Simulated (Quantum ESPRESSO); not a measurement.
# SrMn2As2: parallel and opposed starts

Does SrMn2As2 prefer parallel or opposed moments, or none?

Program: Quantum ESPRESSO 7.5. Level of theory: LDA; plane waves with GBRV 1.5 LDA potentials, no spin-orbit coupling. Results are calculated unless marked as measured.

**Measured values to reproduce.**

For SrMn2As2, trigonal CaAl2Si2-type (single crystal, earlier work, 5 K), “Incommensurate and commensurate antiferromagnetic states in CaMn2As2 and SrMn2As2 revealed by 75As NMR” (2021, arxiv:2112.00836) quotes earlier work: moment (ordered moment per Mn, collinear Neel AFM, in ab plane) 3.6 μB [literature value cited from earlier neutron diffraction work].

**1. The starting structure**

It takes space group P-3m1 (No. 164, trigonal). The conventional cell has a = 4.076 Å, b = 4.076 Å, c = 7.351 Å, α = 90.00°, β = 90.00°, γ = 120.00°. Nearest to Sr lie 6 As at 3.14 Å. Mn has 4 As at 2.43 to 2.48 Å nearest. As has 4 Mn at 2.43 to 2.48 Å and 3 Sr at 3.14 Å nearest. Farther neighbours are not listed.

The cell comes from Materials Project 2023-11-01, a database of computed structures, and need not be the stable phase.

**2. Run 1 (ferro ++)**

The signs are those of the starting moments on the seeded atoms, the atoms that are given a moment.

Input file pw.in:

```
&CONTROL
  calculation = 'scf'
  prefix = 'pwscf'
  outdir = './tmp'
  pseudo_dir = './pseudo'
  disk_io = 'nowf'
/
&SYSTEM
  ibrav = 0
  nat = 5
  ntyp = 3
  ecutwfc = 50
  ecutrho = 350
  nbnd = 38
  occupations = 'smearing'
  smearing = 'fd'
  degauss = 0.00999582
  nspin = 2
  starting_magnetization(1) = 0
  starting_magnetization(2) = 0.2333
  starting_magnetization(3) = 0
/
&ELECTRONS
  conv_thr = 1d-08
  electron_maxstep = 150
  mixing_beta = 0.3
/
ATOMIC_SPECIES
Sr     87.6200 sr_lda_v1.uspp.F.UPF
Mn     54.9380 mn_lda_v1.5.uspp.F.UPF
As     74.9216 as_lda_v1.uspp.F.UPF
CELL_PARAMETERS angstrom
   4.0763099881    0.0000000000    0.0000000000
  -2.0381549941    3.5301880034    0.0000000000
   0.0000000000    0.0000000000    7.3514670000
ATOMIC_POSITIONS crystal
Sr      0.0000000000    0.0000000000    0.0000000000
Mn      0.6666666700    0.3333333300    0.3876830000
Mn      0.3333333300    0.6666666700    0.6123170000
As      0.6666666700    0.3333333300    0.7179570000
As      0.3333333300    0.6666666700    0.2820430000
K_POINTS automatic
8 8 4 0 0 0
```

On the command line:

```sh
OMP_NUM_THREADS=1 mpirun -n 4 pw.x -nk 4 -in pw.in > pw.out
```

The log of the run:

```text
Program PWSCF v.7.5 starts

     Message from routine setup:
     using ibrav=0 with symmetry is DISCOURAGED, use correct ibrav instead

     K-points division:     npool     =       4
     Subspace diagonalization in iterative solution of the eigenvalue problem:

     G-vector sticks info
     --------------------
     sticks:   dense  smooth     PW     G-vecs:    dense   smooth      PW
     Sum        1417     823    241                78887    34185    5361

     Using Slab Decomposition

     bravais-lattice index     =            0
     lattice parameter (alat)  =       7.7031  a.u.
     unit-cell volume          =     713.8972 (a.u.)^3
     number of atoms/cell      =            5
     number of atomic types    =            3
     number of electrons       =        50.00
     number of Kohn-Sham states=           38
     kinetic-energy cutoff     =      50.0000  Ry
     charge density cutoff     =     350.0000  Ry
     scf convergence threshold =      1.0E-08
     mixing beta               =       0.3000
     number of iterations used =            8  plain     mixing
     Exchange-correlation= SLA  PZ   NOGX NOGC
                           (   1   1   0   0   0   0   0)

     celldm(1)=   7.703109  celldm(2)=   0.000000  celldm(3)=   0.000000
     celldm(4)=   0.000000  celldm(5)=   0.000000  celldm(6)=   0.000000

     crystal axes: (cart. coord. in units of alat)
               a(1) = (   1.000000   0.000000   0.000000 )
               a(2) = (  -0.500000   0.866025   0.000000 )
               a(3) = (   0.000000   0.000000   1.803461 )

     reciprocal axes: (cart. coord. in units 2 pi/alat)
               b(1) = (  1.000000  0.577350 -0.000000 )
               b(2) = (  0.000000  1.154701  0.000000 )
               b(3) = (  0.000000 -0.000000  0.554489 )

     PseudoPot. # 1 for Sr read from file:
     sr_lda_v1.uspp.F.UPF
     Pseudo is Ultrasoft + core correction, Zval = 10.0
     Generated by new atomic code, or converted to UPF format
     Using radial grid of  883 points,  6 beta functions with:
                l(1) =   0
                l(2) =   0
                l(3) =   1
                l(4) =   1
                l(5) =   2
                l(6) =   2
     Q(r) pseudized with  6 coefficients,  rinner =    1.400   1.400   1.400
                                                       1.400   1.400

     PseudoPot. # 2 for Mn read from file:
     mn_lda_v1.5.uspp.F.UPF
     Pseudo is Ultrasoft + core correction, Zval = 15.0
     Generated by new atomic code, or converted to UPF format
     Using radial grid of  859 points,  6 beta functions with:
                l(1) =   0
                l(2) =   0
                l(3) =   1
                l(4) =   1
                l(5) =   2
                l(6) =   2
     Q(r) pseudized with  8 coefficients,  rinner =    0.950   0.950   0.950
                                                       0.950   0.950

     PseudoPot. # 3 for As read from file:
     as_lda_v1.uspp.F.UPF
     Pseudo is Ultrasoft + core correction, Zval =  5.0
     Generated by new atomic code, or converted to UPF format
     Using radial grid of  875 points,  6 beta functions with:
                l(1) =   0
                l(2) =   0
                l(3) =   1
                l(4) =   1
                l(5) =   2
                l(6) =   2
     Q(r) pseudized with  8 coefficients,  rinner =    1.300   1.300   1.300
                                                       1.300   1.300

     atomic species   valence    mass     pseudopotential
     Sr               10.00    87.62000     Sr( 1.00)
     Mn               15.00    54.93800     Mn( 1.00)
     As                5.00    74.92160     As( 1.00)

     Starting magnetic structure
     atomic species   magnetization
     Sr              0.000
     Mn              0.233
     As              0.000

     12 Sym. Ops., with inversion, found

   Cartesian axes

     site n.     atom                  positions (alat units)
         1        Sr     tau(   1) = (   0.0000000   0.0000000   0.0000000  )
         2        Mn     tau(   2) = (   0.5000000   0.2886751   0.6991713  )
         3        Mn     tau(   3) = (  -0.0000000   0.5773503   1.1042900  )
         4        As     tau(   4) = (   0.5000000   0.2886751   1.2948076  )
         5        As     tau(   5) = (  -0.0000000   0.5773503   0.5086536  )

     number of k points=    35  Fermi-Dirac smearing, width (Ry)=  0.0100
                       cart. coord. in units 2pi/alat
        k(    1) = (   0.0000000   0.0000000   0.0000000), wk =   0.0039062
        k(    2) = (   0.0000000   0.0000000   0.1386223), wk =   0.0078125
        k(    3) = (   0.0000000   0.0000000  -0.2772447), wk =   0.0039062
        k(    4) = (   0.0000000   0.1443376   0.0000000), wk =   0.0234375
        k(    5) = (   0.0000000   0.1443376   0.1386223), wk =   0.0234375
        [... 30 further k-points ...]

     Dense  grid:    78887 G-vectors     FFT dimensions: (  45,  45,  90)

     Smooth grid:    34185 G-vectors     FFT dimensions: (  36,  36,  64)

     Check: negative core charge=   -0.000005
     Generating pointlists ...
     new r_m :   0.3174 (alat units)  2.4450 (a.u.) for type    1
     new r_m :   0.2457 (alat units)  1.8927 (a.u.) for type    2
     new r_m :   0.2457 (alat units)  1.8927 (a.u.) for type    3

     Initial potential from superposition of free atoms

     starting charge      48.9724, renormalised to      50.0000

     negative rho (up, down):  3.177E-02 3.177E-02
     Starting wfcs are   47 randomized atomic wfcs

     Self-consistent Calculation

     iteration #  1     ecut=    50.00 Ry     beta= 0.30
     Davidson diagonalization with overlap
     ethr =  1.00E-02,  avg # of iterations =  2.9

     negative rho (up, down):  3.148E-02 3.150E-02

     total energy              =    -572.06262027 Ry
     estimated scf accuracy    <       1.35048134 Ry

     total magnetization       =     5.65 Bohr mag/cell
     absolute magnetization    =     5.92 Bohr mag/cell

     iteration #  2     ecut=    50.00 Ry     beta= 0.30
     Davidson diagonalization with overlap
     ethr =  2.70E-03,  avg # of iterations =  2.3

     negative rho (up, down):  3.145E-02 3.147E-02

     total energy              =    -572.16322062 Ry
     estimated scf accuracy    <       0.96660432 Ry

     total magnetization       =     5.12 Bohr mag/cell
     absolute magnetization    =     5.76 Bohr mag/cell

     iteration #  3     ecut=    50.00 Ry     beta= 0.30
     Davidson diagonalization with overlap
     ethr =  1.93E-03,  avg # of iterations =  1.6

     negative rho (up, down):  3.147E-02 3.151E-02

     total energy              =    -572.30190976 Ry
     estimated scf accuracy    <       0.38849282 Ry

     total magnetization       =     5.98 Bohr mag/cell
     absolute magnetization    =     6.36 Bohr mag/cell

     [... further iterations left out ...]

     iteration # 11     ecut=    50.00 Ry     beta= 0.30
     Davidson diagonalization with overlap
     ethr =  2.34E-08,  avg # of iterations =  2.2

     negative rho (up, down):  3.194E-02 3.201E-02

     total energy              =    -572.33966825 Ry
     estimated scf accuracy    <       0.00000088 Ry

     total magnetization       =     5.40 Bohr mag/cell
     absolute magnetization    =     5.89 Bohr mag/cell

     iteration # 12     ecut=    50.00 Ry     beta= 0.30
     Davidson diagonalization with overlap
     ethr =  1.76E-09,  avg # of iterations =  4.9

     negative rho (up, down):  3.194E-02 3.201E-02

     total energy              =    -572.33966905 Ry
     estimated scf accuracy    <       0.00000007 Ry

     total magnetization       =     5.40 Bohr mag/cell
     absolute magnetization    =     5.89 Bohr mag/cell

     iteration # 13     ecut=    50.00 Ry     beta= 0.30
     Davidson diagonalization with overlap
     ethr =  1.33E-10,  avg # of iterations =  3.4

     negative rho (up, down):  3.194E-02 3.201E-02

     total energy              =    -572.33966909 Ry
     estimated scf accuracy    <       0.00000003 Ry

     total magnetization       =     5.40 Bohr mag/cell
     absolute magnetization    =     5.89 Bohr mag/cell

     iteration # 14     ecut=    50.00 Ry     beta= 0.30
     Davidson diagonalization with overlap
     ethr =  6.33E-11,  avg # of iterations =  2.0

     negative rho (up, down):  3.194E-02 3.201E-02

     Magnetic moment per site  (integrated on atomic sphere of radius R)
     atom   1 (R=0.317)  charge=  8.1458  magn=  0.0016
     atom   2 (R=0.246)  charge= 13.1102  magn=  2.5654
     atom   3 (R=0.246)  charge= 13.1102  magn=  2.5654
     atom   4 (R=0.246)  charge=  2.7066  magn= -0.0767
     atom   5 (R=0.246)  charge=  2.7066  magn= -0.0767

     End of self-consistent calculation

     [... lines left out ...]
     the Fermi energy is     9.2894 ev

!    total energy              =    -572.33966910 Ry
     estimated scf accuracy    <          5.2E-09 Ry
     smearing contrib. (-TS)   =      -0.02106394 Ry
     internal energy E=F+TS    =    -572.31860516 Ry

     The total energy is F=E-TS. E is the sum of the following terms:
     one-electron contribution =    -359.54783776 Ry
     hartree contribution      =     196.51018803 Ry
     xc contribution           =    -133.03778556 Ry
     ewald contribution        =    -276.24316987 Ry

     total magnetization       =     5.40 Bohr mag/cell
     absolute magnetization    =     5.88 Bohr mag/cell

     convergence has been achieved in  14 iterations

=------------------------------------------------------------------------------=
   JOB DONE.
=------------------------------------------------------------------------------=
```

The job ended after 78 s (4 MPI ranks of Intel Xeon 6975P-C (Granite Rapids), shared host; peak memory 0.82 GiB).

Spin moment in the atom's sphere by atom:

| atom | spin moment in the atom's sphere (μB) |
| --- | --- |
| Sr1 | 0.00 |
| Mn2 | 2.57 |
| Mn3 | 2.57 |
| As4 | -0.08 |
| As5 | -0.08 |

This step gave:

| Item | Value |
| --- | --- |
| smearing term TS | 0.2866 eV |
| magnetization | 5.402 μB |
| absolute magnetization | 5.885 μB |
| final state | ferromagnetic |

Spin density in the ac plane at fractional y = 0.333, with atoms of Mn and As within 0.2 Å of it.

Ten even steps from '_' (-0.1 e/Å³) to '@' (4.1 e/Å³), each cell a mean:
```
____________________________
____________________________
____________________________
____________________________
____________________________
____________________________
____________________________
____________________________
____________________________
____________________________
____________________________
____________________________
________________..::..______
______________..==##==..____
______________::%%@@##::____
______________..==**==..____
________________......______
____________________________
____________________________
____________________________
____________________________
____________________________
____________________________
____________________________
```
Columns run along a (4.1 Å), rows up along c (7.4 Å). Atoms in or near the plane, at fractional coordinates: Mn at (0.67, 0.39), As at (0.67, 0.72).

Valence density in the ac plane at fractional y = 0.333, with atoms of Mn and As within 0.2 Å of it. It is the smooth field of the valence electrons, not physical close to the nuclei.

Ten steps, logarithmic in the rise over the least value, from '_' (0 e/Å³) to '@' (17 e/Å³), each cell a mean:
```
__......____________________
____..______________________
____________..............__
__________....::::::::::....
________....::::::::::::::..
..______..::::::..--..::::..
....__....::::::--**--::::::
..........::::::..--..::::::
............::----::----::..
............::::::--::::::..
..______......::::::::::....
__________....::------::....
__________..::==**##**==::..
....__......--**@@@@@@**--..
............--##@@@@@@##--..
............--**@@@@@@**--..
............::--++**++--::..
................::::::......
............................
..........__________________
____..______________________
____..______________________
__......____________________
__......____________________
```
Columns run along a (4.1 Å), rows up along c (7.4 Å). Atoms in or near the plane, at fractional coordinates: Mn at (0.67, 0.39), As at (0.67, 0.72).

(Part 1 of 2 ends here.)

[Logs and program files are shortened in this print: banners, set-up blocks, solver, clock and traceback lines can be left out without a mark of their own.]

[Logs are printed without paths, hosts, clocks, repeated set-up lines and the standing remarks that a program may print on its own settings, such as how far it seeks lower states.]

[Hosts, paths, dates, database ids (printed as entryN), source tags and the programs' standing remarks are cut or masked in the printed files.]

[Where a cell is said to come from a database of computed structures, the database is the Materials Project.]
